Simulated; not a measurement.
# What NbAgO3 (Pm-3m) distorts into, part 3 of 3

Wanted: the energy along a soft mode of NbAgO3 (Pm-3m) and the structure at the end.

DFT PBEsol, scalar-relativistic, plane waves, PAW; PAW set soft_1.

So far. Step 5 (Energy along the mode, all amplitudes (two of the runs …): The lowest of the steps tried is at 0.08 Å, 3.17 meV/atom below the parent; the bottom of the well need not coincide with a step. Step 7 (The new phase in its own primitive cell): The largest force component left is 0.87 meV/Å and the pressure is 0.001 GPa, within the tolerances set. The cell now holds 12.42 Å³/atom. The relaxed cell has a, b, c = 3.910, 5.634, 5.640 Å (conventional setting).

### 8. Modes of the new phase

A relaxed structure may still be a saddle point, so its zone-centre modes are computed. The response to a homogeneous field gives the Born charges and the dielectric tensor, and its change with displacement the Raman tensors.

File input.yaml:

```yaml
crystal:
  lattice:
    - [3.9096079786, 0.0, 0.0]
    - [0.0, 2.8169093511, 2.8200187352]
    - [0.0, -2.8169093511, 2.8200187352]
  atoms:
    - { symbol: Nb, position: [0.0, 0.9849490731, 0.9849490731] }
    - { symbol: Ag, position: [0.5, 0.4856678996, 0.4856678996] }
    - { symbol: O, position: [0.5, 0.0298914656, 0.0298914656] }
    - { symbol: O, position: [0.0, 0.5155327842, 0.0177697276] }
    - { symbol: O, position: [0.0, 0.0177697276, 0.5155327842] }
kpoints:
  mp_grid: { grid: [8, 8, 8] }
hamiltonian:
  xc: pbesol
  pseudopotentials: { kind: paw, paw: { folder: soft_1 }, xc_functional: pbe }
scf:
  occupations: { method: fixed }
output:
  eigenvalues: true
phonons:
  method: dfpt
  dielectric: true
  rigid_motions: translations
  raman: true
```

Command:

```sh
dft run input.yaml --threads 4 --pin off --max-ram 10240MiB --backend cpu --events-out ev --progress --plain --runs-dir out
```

Numbers of over 12 decimals in the logs are rounded to 6 here.

The log of the run:

```text
[...]
Crystal: 5 atoms, lattice volume = 62.114 Å³
Basis set: ecut = 420 eV, 1229 PW (Γ), exchange–correlation on 54×54×54 points (8 copies of the dense FFT grid, shifted against one another)
Bands: 30, of which v1, the nominal top of the filled ones, is band 25 counted from 1 (24 counted from 0)
Symmetry: 4 space group operations
k-points: 260 of 512 (irreducible under 1 space group operation, time reversal used)
[...]
SCF iter   1: F=—  HF=-13702.967408 eV  |F-HF|=—  |Δ(HF+E_count)|=         —  Δρ=8.10e-2  dr2=4.43e0  ethr=3.10e-3  ⟨swp⟩=4.0  Hψ=24947  notcnv=0  defer=413
[...]
SCF iter  12: F=-13701.874858 eV  HF=-13701.874858 eV  |F-HF|=3.64e-12  |Δ(HF+E_count)|=  2.36e-11  Δρ=1.55e-7  dr2=1.13e-11  ethr=1.00e-12  ⟨swp⟩=11.8  Hψ=42204  notcnv=0
SCF 1 converged in 12 iterations: F = -13701.874858 eV  dr2 = 1.13e-11
[...]
NSCF: frozen V_eff on 2 k-points
DFPT response loops at Γ: preconditioner auto → Resta (q_TF=auto, 2.631 Å⁻¹)  ε∞=6.0 (no band partly filled); β = 1.00, the filter's whole step (`scf.mixing.beta` (0.50) is not read by the response loops at its default; to damp them type it under 1.00, their step now; it binds the ground state too); Broyden in place of MSR1
── the response to a field inside a basis, on 10×8×8 k-points: an SCF that follows is theirs, and a resumed run solves both again ──
Bands: 26, of which v1, the nominal top of the filled ones, is band 25 counted from 1 (24 counted from 0)
k-points: 100 of 640 (time reversal used)
[...]
Eigensolver: Dense (100 Hₖ)
SCF iter   1: F=—  HF=-13701.858568 eV  |F-HF|=—  |Δ(HF+E_count)|=         —  Δρ=3.95e-4  dr2=1.45e-5  ethr=1.00e-1
[...]
SCF iter   8: F=-13701.858578 eV  HF=-13701.858578 eV  |F-HF|=0.00e0  |Δ(HF+E_count)|=  5.09e-11  Δρ=1.85e-7  dr2=2.69e-11  ethr=1.00e-12
SCF 1 converged in 8 iterations: F = -13701.858578 eV  dr2 = 2.69e-11
DFPT response loops at Γ: preconditioner auto → none (the input reference at scf.mixing.eps_inf says where Resta's filter doesn't serve); β = 0.50; Broyden in place of MSR1
[...]
SCF converged after 12 iterations
Free energy (F): -13701.874858 eV
[...]
Internal energy: -13701.874858 eV  (E = F + TS)
E sigma→0 (E₀):  -13701.874858 eV
Fermi energy:    10.550535 eV
[...]
--- Band table (eV; the first three rows and the last of 260) ---
  k-point 0: bands = [... 21 lower, 9.2126, 9.3514, 9.4280, 9.5383, 12.2044, 12.4589, 12.9521, 13.1501, ... 1 higher]
  k-point 1: bands = [... 21 lower, 9.2157, 9.5145, 9.5977, 9.7484, 12.5755, 12.6021, 13.1579, 13.3117, ... 1 higher]
  k-point 2: bands = [... 21 lower, 9.1942, 9.8818, 9.9277, 10.0673, 12.7186, 13.4737, 13.7974, 13.8940, ... 1 higher]
  k-point 259: bands = [... 21 lower, 9.2770, 10.1722, 10.2277, 10.3319, 13.6999, 15.7036, 15.8781, 15.9269, ... 1 higher]
--- Phonons (Γ-DFPT): 12 representative perturbations + reference, on 260 of 512 k-points (Σ response iterations 38) ---
  k mesh reduced under 1 symmetry operation, with k and −k counted as one. Each operation leaves every solved perturbation unchanged. A smaller set is not considered because the run solves the response to a homogeneous field
  ASR residual: 1.136e-4 → 0.000e0 eV/Å²; symmetrization residual: 1.312e-5 eV/Å²
  ASR residual per site (eV/Å²): 8.44e-5 1.24e-5 1.14e-4 1.09e-5 1.09e-5
[...]
ε∞ (high-frequency dielectric tensor):
        7.165563    -0.000000     0.000000
       -0.000000     6.852057     0.000000
        0.000000     0.000000     6.383532
  ε⁰ (static dielectric tensor: ions relaxed, cell fixed):
      576.543292    -0.000000     0.000000
       -0.000000    61.583393     0.000000
        0.000000     0.000000    34.010330
  ε⁰ − ε∞ (ionic part):
      569.377729    -0.000000     0.000000
       -0.000000    54.731336     0.000000
        0.000000     0.000000    27.626798
  softest optical mode at Γ: 51.70 cm⁻¹; the repairs (sum rule, projections) moved no ω² at Γ by more than (2.31 cm⁻¹)²
  Born effective charges Z* (e; rows j = field, columns β = displacement):
    site 0:
         8.93885   -0.00000    0.00000
        -0.00000    8.25658    0.00000
         0.00000    0.00000    7.31911
    site 1:
         1.53445   -0.00000    0.00000
        -0.00000    1.58543   -0.00000
         0.00000    0.00000    1.53147
    site 2:
        -7.02815    0.00000    0.00000
         0.00000   -1.59217   -0.00000
         0.00000    0.00000   -1.72035
    site 3:
        -1.72257    0.00000   -0.00000
        -0.00000   -4.12492   -2.30324
        -0.00000   -2.16576   -3.56512
    site 4:
        -1.72257    0.00000   -0.00000
         0.00000   -4.12492    2.30324
        -0.00000    2.16576   -3.56512
  Z* charge neutrality: 2.355e-3 e pre-enforcement
  solved inside a basis spanned on kpoints, on 10×8×8 k-points: ε∞ is read to err by 2.2e-2, Z* by 3.4e-2 e (field_mesh: kpoints solves on kpoints); Z* is corrected for what the basis lacks
  Raman tensors (in the event stream and the table raman_tensors.tsv): an entry may err by 8.4e-1 Å², one of the second-order susceptibility by 7.5e-1 pm/V (basis, points and sum rule); their sum over the sites missed zero by 2.291e-4 Å² ahead of its enforcement
  optical modes at Γ without the LO–TO term, one row a degenerate level:
      ω (cm⁻¹)  modes    IR ((D/Å)²/amu)  static Raman (Å⁴/amu)  depolarisation
         51.70      1            29.6086                87.4740           0.750
         59.77      1             1.9768                 0.4649           0.750
         74.88      1             0.8730                 2.1100           0.729
         75.34      1            30.4090               109.1041           0.750
        133.10      1             0.0025                 9.3695           0.750
        157.21      1             0.0000                74.7318           0.750
        182.27      1             0.0956                89.4972           0.730
        201.55      1            35.9493               241.5552           0.750
        233.50      1            29.6680               786.5157           0.014
        519.75      1            40.1135               146.5303           0.750
        553.33      1            47.5642               510.6333           0.750
        607.82      1            37.6190              3078.0072           0.013
  optical modes at Γ + LO–TO along q̂ = [1.0000, 0.0000, 0.0000]:
      ω (cm⁻¹)  modes    IR ((D/Å)²/amu)  static Raman (Å⁴/amu)  depolarisation
         59.77      1             1.9768                 0.4649           0.750
         64.35      1             0.0016                 0.4350           0.750
         74.88      1             0.8730                 2.1100           0.729
        133.10      1             0.0025                 9.3695           0.750
        157.21      1             0.0000                74.7318           0.750
        182.27      1             0.0956                89.4972           0.730
        201.55      1            35.9493               241.5552           0.750
        233.50      1            29.6680               786.5157           0.014
        356.34      1             7.3309                 1.3121           0.750
        553.33      1            47.5642               510.6333           0.750
        607.82      1            37.6190              3078.0072           0.013
        791.96      1            92.7986                35.1571           0.750
  optical modes at Γ + LO–TO along q̂ = [0.0000, 1.0000, 0.0000]:
      ω (cm⁻¹)  modes    IR ((D/Å)²/amu)  static Raman (Å⁴/amu)  depolarisation
         51.70      1            29.6086                87.4740           0.750
         70.83      1             0.0409                 7.2880           0.750
         74.88      1             0.8730                 2.1100           0.729
         75.34      1            30.4090               109.1041           0.750
        133.11      1             0.0000                 8.5872           0.750
        157.21      1             0.0000                74.7318           0.750
        182.27      1             0.0956                89.4972           0.730
        233.50      1            29.6680               786.5157           0.014
        349.42      1             5.7209                 2.2446           0.750
        519.75      1            40.1135               146.5303           0.750
        607.82      1            37.6190              3078.0072           0.013
        807.27      1            79.7309               359.2746           0.750
  optical modes at Γ + LO–TO along q̂ = [0.0000, 0.0000, 1.0000]:
      ω (cm⁻¹)  modes    IR ((D/Å)²/amu)  static Raman (Å⁴/amu)  depolarisation
         51.70      1            29.6086                87.4740           0.750
         59.77      1             1.9768                 0.4649           0.750
         75.34      1            30.4090               109.1041           0.750
         81.02      1             0.0358                23.3932           0.021
        133.10      1             0.0025                 9.3695           0.750
        157.21      1             0.0000                74.7318           0.750
        182.42      1             0.0012                82.9839           0.748
        201.55      1            35.9493               241.5552           0.750
        375.45      1             7.2805                 2.6735           0.039
        519.75      1            40.1135               146.5303           0.750
        553.33      1            47.5642               510.6333           0.750
        805.69      1            60.9381              2097.5291           0.018
```

Wall time 9.9 min (4 threads of Arm Neoverse V2, shared host); peak memory 2.2 GiB.

Numbers from this step:

```
sum-rule residual before enforcement                    : 1.14e-4 eV/Å²
miss of the charge sum rule                             : 0.002355 e
estimated error of the dielectric tensor                : 0.02221
estimated error of the Born charges                     : 0.03400 e
point group                                             : mm2
highest optical mode at the zone centre (no LO-TO term) : 607.8 cm⁻¹
lowest optical zone-centre mode                         : 51.7 cm⁻¹
mean high-frequency dielectric constant                 : 6.800
largest Born charge (third of the trace)                : 8.172 e
mean static dielectric constant                         : 224.0
top of the zone-centre spectrum with the field          : 807.3 cm⁻¹
```

Without the LO-TO term. Patterns of degenerate modes are one choice out of their space. The modes at Γ (shares of kinetic energy by element, %):

| mode | frequency (cm⁻¹) | symmetry | Nb % | Ag % | O % |
| --- | --- | --- | --- | --- | --- |
| 1 | 0.0 | acoustic | 37 | 43 | 19 |
| 2 | 0.0 | acoustic | 37 | 43 | 19 |
| 3 | 0.0 | acoustic | 37 | 43 | 19 |
| 4 | 51.7 | B1 | 1 | 36 | 63 |
| 5 | 59.8 | B2 | 25 | 56 | 19 |
| 6 | 74.9 | A1 | 29 | 56 | 15 |
| 7 | 75.3 | B1 | 61 | 21 | 18 |
| 8 | 133.1 | B2 | 0 | 0 | 100 |
| 9 | 157.2 | A2 | 0 | 0 | 100 |
| 10 | 182.3 | A1 | 1 | 0 | 99 |
| 11 | 201.6 | B2 | 34 | 0 | 66 |
| 12 | 233.5 | A1 | 29 | 0 | 71 |
| 13 | 519.8 | B1 | 1 | 0 | 99 |
| 14 | 553.3 | B2 | 4 | 0 | 96 |
| 15 | 607.8 | A1 | 4 | 0 | 96 |

Displacements in mode 4 (51.7 cm⁻¹), the largest set to 1:
```
Nb1 -0.06  0.00  0.00
Ag2  0.47  0.00  0.00
O3  -0.81  0.00  0.00
O4  -1.00  0.00  0.00
O5  -1.00  0.00  0.00
```

Displacements in mode 10 (182.3 cm⁻¹), the largest set to 1:
```
Nb1  0.00  0.00  0.07
Ag2  0.00  0.00 -0.03
O3   0.00  0.00  1.00
O4   0.00  0.59 -0.59
O5   0.00 -0.59 -0.59
```

Optical modes at the zone centre, without and with the macroscopic field of the longitudinal modes; each column is sorted by frequency, so a row need not hold one and the same mode. Modes with and without the field, by row:

| rank among optical modes | no field (cm⁻¹) | q along (1, 0, 0) (cm⁻¹) | q along (0, 1, 0) (cm⁻¹) | q along (0, 0, 1) (cm⁻¹) |
| --- | --- | --- | --- | --- |
| 1 | 51.7 | 59.8 | 51.7 | 51.7 |
| 2 | 59.8 | 64.3 | 70.8 | 59.8 |
| 3 | 74.9 | 74.9 | 74.9 | 75.3 |
| 4 | 75.3 | 133.1 | 75.3 | 81 |
| 5 | 133.1 | 157.2 | 133.1 | 133.1 |
| 6 | 157.2 | 182.3 | 157.2 | 157.2 |
| 7 | 182.3 | 201.6 | 182.3 | 182.4 |
| 8 | 201.6 | 233.5 | 233.5 | 201.6 |
| 9 | 233.5 | 356.3 | 349.4 | 375.4 |
| 10 | 519.8 | 553.3 | 519.8 | 519.8 |
| 11 | 553.3 | 607.8 | 607.8 | 553.3 |
| 12 | 607.8 | 792 | 807.3 | 805.7 |

Born charge (rows field, columns displacement) (e), principal values of the symmetric part by kind of site:

| atom | atoms with these values | low | middle | high | mean |
| --- | --- | --- | --- | --- | --- |
| Nb1 | 1 | 7.32 | 8.26 | 8.94 | 8.17 |
| Ag2 | 1 | 1.53 | 1.53 | 1.59 | 1.55 |
| O3 | 1 | -7.03 | -1.72 | -1.59 | -3.45 |
| O4 | 2 | -6.10 | -1.72 | -1.59 | -3.14 |

In full for Nb1:

```
8.94 0.00 0.00
0.00 8.26 0.00
0.00 0.00 7.32
```

High-frequency dielectric tensor:

```
7.17 0.00 0.00
0.00 6.85 0.00
0.00 0.00 6.38
```

Static dielectric tensor (ions relaxed, fixed cell):

```
576.5   0.0   0.0
  0.0  61.6   0.0
  0.0   0.0  34.0
```

Transverse modes. Infrared lines, with heights relative to the strongest:

| position (cm⁻¹) | lines merged | relative intensity |
| --- | --- | --- |
| 52 | 1 | 62 |
| 60 | 1 | 4.2 |
| 75 | 2 | 66 |
| 133 | 1 | 0.0 |
| 157 | 1 | 0.0 |
| 182 | 1 | 0.2 |
| 202 | 1 | 76 |
| 234 | 1 | 62 |
| 520 | 1 | 84 |
| 553 | 1 | 100 |
| 608 | 1 | 79 |

Activity x (w_L - w)^4 (n + 1)/w, 532 nm, 300 K; modes without the macroscopic field alone. Lines of the Raman spectrum (strongest = 100):

| position (cm⁻¹) | lines merged | relative intensity |
| --- | --- | --- |
| 52 | 1 | 100 |
| 60 | 1 | 0.4 |
| 75 | 2 | 63 |
| 133 | 1 | 1.9 |
| 157 | 1 | 11 |
| 182 | 1 | 11 |
| 202 | 1 | 24 |
| 234 | 1 | 62 |
| 520 | 1 | 3.6 |
| 553 | 1 | 12 |
| 608 | 1 | 62 |

Before it was imposed, the acoustic sum rule was missed by 1.1e-4 eV/Å² and the charge sum rule by 0.0024 e. Small misses are needed for a sound result but don't prove that mesh and cutoff are converged. The lowest optical mode is real, 51.7 cm⁻¹.

### 9. Outcome

| Quantity | Value |
| --- | --- |
| unstable mode of the parent | q = (0, 0, 0), 179i cm⁻¹ |
| depth at the lowest point sampled | 3.17 meV/atom |
| largest atomic shift at that point | 0.08 Å |
| space group reached (within 0.01 Å) | Amm2 |
| energy gained over the parent (first relaxation, on the mesh of the frozen mode) | 6.65 meV/atom |
| volume per atom, phase reached | 12.4 Å³ |
| gap on the k-mesh, phase reached | 1.65 eV |
| lowest optical zone-centre mode, phase reached | 51.7 cm⁻¹ |
| highest optical mode at the zone centre (no LO-TO term), phase reached | 608 cm⁻¹ |

What this shows: Along this mode the structure falls into Amm2, 6.65 meV/atom below the parent. At the parent's cell the well is 3.166 meV/atom deep on the steps tried, with its lowest point at a shift of 0.08 Å. Relaxing atoms and cell changes the gain by +3.48 meV/atom against the lowest step (energies at zero smearing). The new phase has no imaginary mode at the zone centre of its cell; other wavevectors were not checked. Of the 4 patterns followed to their end from this parent, this one ends 22.3 meV/atom above the lowest, P4/mbm. Another end point lies within 1 meV/atom; how such a difference moves with mesh and cutoff was not tested. Each path keeps the symmetry of its pattern, so a lower phase may lie along a pattern not tried. The PAW files were made for PBE and serve the other functionals too.

[Logs are printed without paths, hosts, clocks, repeated set-up lines and the standing remarks that a program may print on its own settings, such as how far it seeks lower states.]

[Hosts, paths, dates, database ids (printed as entryN), source tags and the programs' standing remarks are cut or masked in the printed files.]
